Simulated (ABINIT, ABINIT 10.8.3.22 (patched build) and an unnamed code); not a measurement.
## LiHF2 (C2/m): one GW calculation in two programs

At matched settings, how closely do two programs agree for LiHF2 (C2/m)?

Calculated with ABINIT 10.8.3.22 (patched build) and the unnamed code; PBEsol and many-body steps on it, plane waves.

**1. Set-up**

It takes space group C2/m (No. 12, monoclinic). The conventional cell has a = 5.095 Å, b = 3.070 Å, c = 4.903 Å, α = 90.00°, β = 121.02°, γ = 90.00°. Li has 6 F at 2.00 to 2.04 Å nearest. Nearest to H lie 2 F at 1.14 Å. F has 1 H at 1.14 Å and 3 Li at 2.00 to 2.04 Å nearest. Farther neighbours and most contacts between anions are not listed.

As a file:

```cif
data_structure
_symmetry_space_group_name_H-M 'C2/m'
_symmetry_Int_Tables_number 12
_cell_length_a 5.0950
_cell_length_b 3.0698
_cell_length_c 4.9029
_cell_angle_alpha 90.000
_cell_angle_beta 121.024
_cell_angle_gamma 90.000
_cell_volume 65.71
loop_
_atom_site_label
_atom_site_type_symbol
_atom_site_symmetry_multiplicity
_atom_site_Wyckoff_symbol
_atom_site_fract_x
_atom_site_fract_y
_atom_site_fract_z
_atom_site_occupancy
Li1 Li 2 a 0.00000 0.00000 0.00000 1
H1 H 2 c 0.00000 0.00000 0.50000 1
F1 F 4 i 0.70980 0.50000 0.75070 1
```

The cell and positions are those that the Materials Project relaxed with its own functionals (PBE, PBE+U or r2SCAN), kept fixed.

**2. Empty states on the mesh, 4×4×2 mesh, 68 bands**

This step: ABINIT 10.8.3.22 (patched build); DFT, PBEsol, plane waves, norm-conserving pseudopotentials.

The sums over transitions need many empty states on a uniform mesh; this step solves for them.

run.abi

```
acell 3*1.0 Angstrom
rprim 
  2.547496000000 -1.534899000000 0.000000000000
  2.547496000000 1.534899000000 0.000000000000
  -2.526944000000 -0.000000000000 4.201520000000
ntypat 3
znucl 3 1 9
natom 4
typat 1 2 3 3
xred 
  0.000000000000 0.000000000000 0.000000000000
  0.000000000000 0.000000000000 0.500000000000
  0.209803000000 0.209803000000 0.750702000000
  0.790197000000 0.790197000000 0.249298000000
pp_dirpath "pseudos"
pseudos "Li.upf, H.upf, F.upf"
ecut 36
ngkpt 4 4 2
nshiftk 1
shiftk 0 0 0
kptopt 1
chksymbreak 0
iscf -2
irdden 1
istwfk *1
nband 68
nbdbuf 6
tolwfr 1e-09
nstep 60
prtvol 0
indata_prefix "in"
outdata_prefix "out"
tmpdata_prefix "tmp"
```

On the command line:

```
$ abinit run.abi > log
```

Numbers of over 12 decimals in the logs are rounded to 6 here.

The program printed:

```text
.Version 10.8.3.22 of ABINIT. v10.8.2 released Aug 2026.

 Symmetries : space group C2/m (# 12); Bravais mC (1-face-center monocl.)
[... echo of the input left out ...]
== DATASET  1 ==================================================================
-   mpi_nproc: 1, omp_nthreads: -1 (-1 if OMP is not activated)

--- !DatasetInfo
iteration_state: {dtset: 1, }
dimensions: {natom: 4, nkpt: 14, mband: 68, nsppol: 1, nspinor: 1, nspden: 1, mpw: 2327, }
cutoff_energies: {ecut:  36.0, pawecutdg:  -1.0, }
[...]
2.39177    2.39417    2.44829    2.45026    2.46333    2.47582    2.53629    2.54467
   2.60056    2.61312    2.70074    2.75761    2.81141    2.84884    2.85526    2.90238
   2.92483    2.96166    2.97065    2.97343
 prteigrs : prtvol=0 or 1, do not print more k-points.

== END DATASET(S) ==============================================================
================================================================================

 -outvars: echo values of variables after computation  --------
            nband          68
             nkpt          14
          spgroup          12
 [... the other variables as echoed above ...]

 Calculation completed.
```

Elapsed: 31 s, on 1 MPI rank of Arm Neoverse V2, shared host; peak memory 0.09 GiB.

This step gave:

| Quantity | Value |
| --- | --- |
| gap | 8.408 eV |
| k of the valence top | 0, 0, 0.5 |
| k of the conduction bottom | 0, 0, 0 |
| least direct gap | 8.531 eV |
| k points computed | 14 |
| lowest point of the top converged band, above the valence top | 75.8272 eV |

On this mesh the gap is 8.408 eV.

The density comes from a self-consistent run that is not shown.

**3. Screening, 4×4×2 mesh, 30 bands, screening to 114.3 eV**

The RPA dielectric matrix is built and inverted for each q.

This step: RPA screening on PBEsol, plane waves, norm-conserving pseudopotentials.

Edit run.abi of step 2 so:

```diff
@@ -22,10 +22,11 @@
 chksymbreak 0
-iscf -2
-irdden 1
 istwfk *1
-nband 68
-nbdbuf 6
-tolwfr 1e-09
-nstep 60
-prtvol 0
+occopt 1
+irdwfk 1
+optdriver 3
+nband 30
+ecuteps 4.2
+inclvkb 2
+awtr 1
+symchi 1
 indata_prefix "in"
```

On the command line:

```
$ abinit run.abi > log
```

The program printed:

```text
.Version 10.8.3.22 of ABINIT. v10.8.2 released Aug 2026.

 Symmetries : space group C2/m (# 12); Bravais mC (1-face-center monocl.)
[... echo of the input left out ...]
== DATASET  1 ==================================================================
-   mpi_nproc: 1, omp_nthreads: -1 (-1 if OMP is not activated)

--- !DatasetInfo
iteration_state: {dtset: 1, }
dimensions: {natom: 4, nkpt: 14, mband: 30, nsppol: 1, nspinor: 1, nspden: 1, mpw: 2327, }
cutoff_energies: {ecut:  36.0, pawecutdg:  -1.0, }
electrons: {nelect:   1.80000000E+01, charge:   0.00000000E+00, occopt:   1.00000000E+00, tsmear:   1.00000000E-02, }

 SCREENING: Calculation of the susceptibility and dielectric matrices

 Based on a program developped by R.W. Godby, V. Olevano, G. Onida, and L. Reining.
 Incorporated in ABINIT by V. Olevano, G.-M. Rignanese, and M. Torrent.
.Using double precision arithmetic ; gwpc =  8

[... cell and pseudopotentials left out ...]
--------------------------------------------------------------------------------

 ==== K-mesh for the wavefunctions ====
 Number of points in the irreducible wedge :    14
[... list of points left out ...]
 Together with  4 symmetry operations and time-reversal symmetry
 yields    32 points in the full Brillouin Zone.

 ==== Q-mesh for the screening function ====
 Number of points in the irreducible wedge :    14
[... list of points left out ...]
 Together with  4 symmetry operations and time-reversal symmetry
 yields    32 points in the full Brillouin Zone.

 setmesh: FFT mesh size selected  =    20x   20x   30
          total number of points  =        12000

 vcoul_init : cutoff-mode = AUXILIARY_FUNCTION
 q-points for optical limit:   1
     1)      0.000010    0.000020    0.000030

- screening: taking advantage of time-reversal symmetry
- Maximum band index for partially occupied states nbvw = 9
- Remaining bands to be divided among processors   nbcw = 21
- Number of bands treated by each node ~21

 Number of electrons calculated from density =   18.0000; Expected =   18.0000
 average of density, n =  0.081179
 r_s =    1.4327
 omega_plasma =   27.4839 [eV]

 calculating chi0 at frequencies [eV] :
  1    0.000000E+00    0.000000E+00
  2    0.000000E+00    2.748392E+01

--------------------------------------------------------------------------------
  q-point number  1        q = ( 0.000000, 0.000000, 0.000000) [r.l.u.]
--------------------------------------------------------------------------------
[... chi0 elements left out ...]
 For q-point:  0.000010 0.000020 0.000030
  dielectric constant =   2.0530
  dielectric constant without local fields =   2.1438

  Average fulfillment of the sum rule on Im[epsilon] for q-point    1 :     30.15  [%]
[... wings left out ...]
  q-point number  2        q = ( 0.250000, 0.000000, 0.000000) [r.l.u.]
--------------------------------------------------------------------------------
[... chi0 elements left out ...]
  Average fulfillment of the sum rule on Im[epsilon] for q-point    2 :     43.68  [%]

 [... 12 further q-points ...]
```

Run time: 11 s. Hardware: 1 MPI rank; peak memory 0.18 GiB.

This step gave:

```
ε∞ with local fields, on this mesh, along the program's q direction : 2.053
the same without local fields                                       : 2.144
plasma frequency                                                    : 27.48 eV
plane waves in the screening matrix                                 : 89
```

Local fields lower ε∞ by 4 %. On a Γ-centred mesh this coarse the value itself is usually too large, while a short band sum pulls it down.

**4. ABINIT, norm-conserving, Godby-Needs plasmon pole**

The self-energy is evaluated for the states that the input lists, and the levels follow from it, in one-shot runs by the linearised quasiparticle equation.

This step: G0W0 on PBEsol, plane waves, norm-conserving pseudopotentials.

Edit run.abi of step 3 so:

```diff
@@ -25,8 +25,17 @@
 irdwfk 1
-optdriver 3
+optdriver 4
 nband 30
+gwcalctyp 0
+ecutsigx 36
+symsigma 1
+nkptgw 2
+kptgw 
+  0.0000000000 0.0000000000 0.5000000000
+  0.0000000000 0.0000000000 0.0000000000
+bdgw 
+  8 11
+  8 11
 ecuteps 4.2
-inclvkb 2
-awtr 1
-symchi 1
+irdscr 1
+ppmodel 1
 indata_prefix "in"
```

On the command line:

```
$ abinit run.abi > log
```

The program printed:

```text
.Version 10.8.3.22 of ABINIT. v10.8.2 released Aug 2026.

 Symmetries : space group C2/m (# 12); Bravais mC (1-face-center monocl.)
[... echo of the input left out ...]
== DATASET  1 ==================================================================
-   mpi_nproc: 1, omp_nthreads: -1 (-1 if OMP is not activated)

--- !DatasetInfo
iteration_state: {dtset: 1, }
dimensions: {natom: 4, nkpt: 14, mband: 30, nsppol: 1, nspinor: 1, nspden: 1, mpw: 2327, }
cutoff_energies: {ecut:  36.0, pawecutdg:  -1.0, }
electrons: {nelect:   1.80000000E+01, charge:   0.00000000E+00, occopt:   1.00000000E+00, tsmear:   1.00000000E-02, }

 SIGMA: Calculation of the GW corrections

 Based on a program developped by R.W. Godby, V. Olevano, G. Onida, and L. Reining.
 Incorporated in ABINIT by V. Olevano, G.-M. Rignanese, and M. Torrent.
.Using double precision arithmetic ; gwpc =  8

[... cell and pseudopotentials left out ...]
--------------------------------------------------------------------------------

 ==== K-mesh for the wavefunctions ====
 Number of points in the irreducible wedge :    14
[... list of points left out ...]
 Together with  4 symmetry operations and time-reversal symmetry
 yields    32 points in the full Brillouin Zone.

 ==== Q-mesh for screening function ====
 Number of points in the irreducible wedge :    14
[... list of points left out ...]
 Together with  4 symmetry operations and time-reversal symmetry
 yields    32 points in the full Brillouin Zone.

 vcoul_init : cutoff-mode = AUXILIARY_FUNCTION
 q-points for optical limit:   1
     1)      0.000010    0.000020    0.000030
 setmesh: FFT mesh size selected  =    27x   27x   45
          total number of points  =        32805

 Number of electrons calculated from density =   18.0000; Expected =   18.0000
 average of density, n =  0.081179
 r_s =    1.4327
 omega_plasma =   27.4839 [eV]

 === KS Band Gaps ===
  >>>> For spin  1
   Minimum direct gap =   8.5313 [eV], located at k-point      :   0.0000  0.0000  0.0000
   Fundamental gap    =   8.4081 [eV], Top of valence bands at :   0.0000  0.0000  0.5000
                                       Bottom of conduction at :   0.0000  0.0000  0.0000
 SIGMA fundamental parameters:
 PLASMON POLE MODEL  1
 number of plane-waves for SigmaX                 2327
 number of plane-waves for SigmaC and W             89
 number of plane-waves for wavefunctions          2327
 number of bands                                    30
 number of independent spin polarizations            1
 number of spinorial components                      1
 number of k-points in IBZ                          14
 number of q-points in IBZ                          14
 number of symmetry operations                       4
 number of k-points in BZ                           32
 number of q-points in BZ                           32
 number of frequencies for dSigma/dE                 9
 frequency step for dSigma/dE [eV]                0.25
 number of omega for Sigma on real axis              0
 max omega for Sigma on real axis  [eV]           0.00
 zcut for avoiding poles [eV]                     0.10

 EPSILON^-1 parameters (SCR file):
 dimension of the eps^-1 matrix on file             89
 dimension of the eps^-1 matrix used                89
 number of plane-waves for wavefunctions          2327
 number of bands                                    30
 number of q-points in IBZ                          14
 number of frequencies                               2
 number of real frequencies                          1
 number of imag frequencies                          1

 matrix elements of self-energy operator (all in [eV])

 Perturbative Calculation

--- !SelfEnergy_ee
iteration_state: {dtset: 1, }
kpoint     : [   0.000,    0.000,    0.500, ]
spin       : 1
KS_gap     :    9.591
QP_gap     :   14.097
Delta_QP_KS:    4.506
data: !SigmaeeData |
     Band     E0 <VxcDFT>   SigX SigC(E0)      Z dSigC/dE  Sig(E)    E-E0       E
        8  -2.711 -22.449 -30.373   4.917   0.833  -0.201 -24.952  -2.503  -5.214
        9  -2.601 -22.716 -30.636   4.958   0.832  -0.202 -25.181  -2.465  -5.065
       10   6.990 -10.436  -5.691  -2.469   0.897  -0.114  -8.394   2.041   9.032
       11   9.683 -11.936  -6.668  -2.622   0.891  -0.122  -9.579   2.357  12.040

--- !SelfEnergy_ee
iteration_state: {dtset: 1, }
kpoint     : [   0.000,    0.000,    0.000, ]
spin       : 1
KS_gap     :    8.531
QP_gap     :   12.634
Delta_QP_KS:    4.103
data: !SigmaeeData |
     Band     E0 <VxcDFT>   SigX SigC(E0)      Z dSigC/dE  Sig(E)    E-E0       E
        8  -2.809 -22.503 -30.483   4.960   0.832  -0.202 -25.015  -2.511  -5.321
        9  -2.724 -23.300 -30.563   4.651   0.836  -0.196 -25.484  -2.184  -4.908
       10   5.807 -10.780  -6.129  -2.516   0.899  -0.113  -8.861   1.919   7.727
       11  10.146  -8.563  -3.435  -2.746   0.903  -0.107  -6.411   2.151  12.298

== END DATASET(S) ==============================================================
================================================================================

 -outvars: echo values of variables after computation  --------
           etotal      0.0000000000E+00
            nband          30
             nkpt          14
          spgroup          12
 [... the other variables as echoed above ...]

 Calculation completed.
```

Elapsed: 3.2 s, on 1 MPI rank; peak memory 0.18 GiB.

Numbers from this step:

```
G0W0 gap on the points computed              : 12.64 eV
starting gap on the mesh                     : 8.408 eV
k of the valence top                         : 0, 0, 0
k of the conduction bottom                   : 0, 0, 0
Z at the valence top                         : 0.836
Z at the conduction bottom                   : 0.899
least direct G0W0 gap on the computed points : 12.64 eV
```

The gap on the mesh goes from 8.41 eV to 12.64 eV, a correction of +4.23 eV.

**5. Screening, 4×4×2 mesh, 30 bands, screening to 114.3 eV**

This step: RPA screening on PBEsol, plane waves, norm-conserving pseudopotentials.

Edit run.abi of step 4 so:

```diff
@@ -25,17 +25,14 @@
 irdwfk 1
-optdriver 4
+optdriver 3
 nband 30
-gwcalctyp 0
-ecutsigx 36
-symsigma 1
-nkptgw 2
-kptgw 
-  0.0000000000 0.0000000000 0.5000000000
-  0.0000000000 0.0000000000 0.0000000000
-bdgw 
-  8 11
-  8 11
 ecuteps 4.2
-irdscr 1
-ppmodel 1
+inclvkb 2
+awtr 1
+symchi 1
+gwcalctyp 2
+nfreqre 16
+freqremax 40 eV
+nfreqim 8
+spmeth 1
+nomegasf 120
 indata_prefix "in"
```

On the command line:

```
$ abinit run.abi > log
```

The program printed:

```text
.Version 10.8.3.22 of ABINIT. v10.8.2 released Aug 2026.

 Symmetries : space group C2/m (# 12); Bravais mC (1-face-center monocl.)
[... echo of the input left out ...]
== DATASET  1 ==================================================================
-   mpi_nproc: 1, omp_nthreads: -1 (-1 if OMP is not activated)

--- !DatasetInfo
iteration_state: {dtset: 1, }
dimensions: {natom: 4, nkpt: 14, mband: 30, nsppol: 1, nspinor: 1, nspden: 1, mpw: 2327, }
cutoff_energies: {ecut:  36.0, pawecutdg:  -1.0, }
electrons: {nelect:   1.80000000E+01, charge:   0.00000000E+00, occopt:   1.00000000E+00, tsmear:   1.00000000E-02, }

 SCREENING: Calculation of the susceptibility and dielectric matrices

 Based on a program developped by R.W. Godby, V. Olevano, G. Onida, and L. Reining.
 Incorporated in ABINIT by V. Olevano, G.-M. Rignanese, and M. Torrent.
.Using double precision arithmetic ; gwpc =  8

[... cell and pseudopotentials left out ...]
--------------------------------------------------------------------------------

 ==== K-mesh for the wavefunctions ====
 Number of points in the irreducible wedge :    14
[... list of points left out ...]
 Together with  4 symmetry operations and time-reversal symmetry
 yields    32 points in the full Brillouin Zone.

 ==== Q-mesh for the screening function ====
 Number of points in the irreducible wedge :    14
[... list of points left out ...]
 Together with  4 symmetry operations and time-reversal symmetry
 yields    32 points in the full Brillouin Zone.

 setmesh: FFT mesh size selected  =    20x   20x   30
          total number of points  =        12000

 vcoul_init : cutoff-mode = AUXILIARY_FUNCTION
 q-points for optical limit:   1
     1)      0.000010    0.000020    0.000030

- screening: taking advantage of time-reversal symmetry
- Maximum band index for partially occupied states nbvw = 9
- Remaining bands to be divided among processors   nbcw = 21
- Number of bands treated by each node ~21

 Number of electrons calculated from density =   18.0000; Expected =   18.0000
 average of density, n =  0.081179
 r_s =    1.4327
 omega_plasma =   27.4839 [eV]

 calculating chi0 at frequencies [eV] :
  1    0.000000E+00    0.000000E+00
  2    2.666667E+00    0.000000E+00
  3    5.333333E+00    0.000000E+00
[...]
23    0.000000E+00    6.999676E+01
 24    0.000000E+00    9.855620E+01

--------------------------------------------------------------------------------
  q-point number  1        q = ( 0.000000, 0.000000, 0.000000) [r.l.u.]
--------------------------------------------------------------------------------
[... chi0 elements left out ...]
  [... further frequencies ...]

 No. of calculated frequencies >  15, stop printing
 For q-point:  0.000010 0.000020 0.000030
  dielectric constant =   2.0536
  dielectric constant without local fields =   2.1445

  Average fulfillment of the sum rule on Im[epsilon] for q-point    1 :     30.15  [%]
[... wings left out ...]
  q-point number  2        q = ( 0.250000, 0.000000, 0.000000) [r.l.u.]
--------------------------------------------------------------------------------
[... chi0 elements left out ...]
  [... further frequencies ...]

 No. of calculated frequencies >  15, stop printing
  Average fulfillment of the sum rule on Im[epsilon] for q-point    2 :     43.68  [%]

 [... 12 further q-points ...]
```

Wall time 12 s (1 MPI rank); peak memory 0.18 GiB.

Numbers from this step:

- ε∞ with local fields, on this mesh, along the program's q direction: 2.054
- the same without local fields: 2.144
- plasma frequency: 27.48 eV
- plane waves in the screening matrix: 89

(Part 1 of 2 ends here.)

[Paths, hosts, dates, memory and timing lines, banners, echoed tables and standing remarks are left out of the program output.]

[Logs are printed without paths, hosts, clocks, repeated set-up lines and the standing remarks that a program may print on its own settings, such as how far it seeks lower states.]

[Runs of the session that timed out or met a known fault of the program may be left out.]

[Hosts, paths, dates, database ids (printed as entryN), source tags and the programs' standing remarks are cut or masked in the printed files.]

[G0W0 gaps are taken among the corrected bands and points alone; a level outside them can change the order at an edge.]

[Where the unnamed code stands beside ABINIT at settings called matched, ABINIT's density can come from a denser mesh and the files from another edition; pairs whose starting gaps differed by over 0.03 eV were left out, so agreement reads better than it is.]
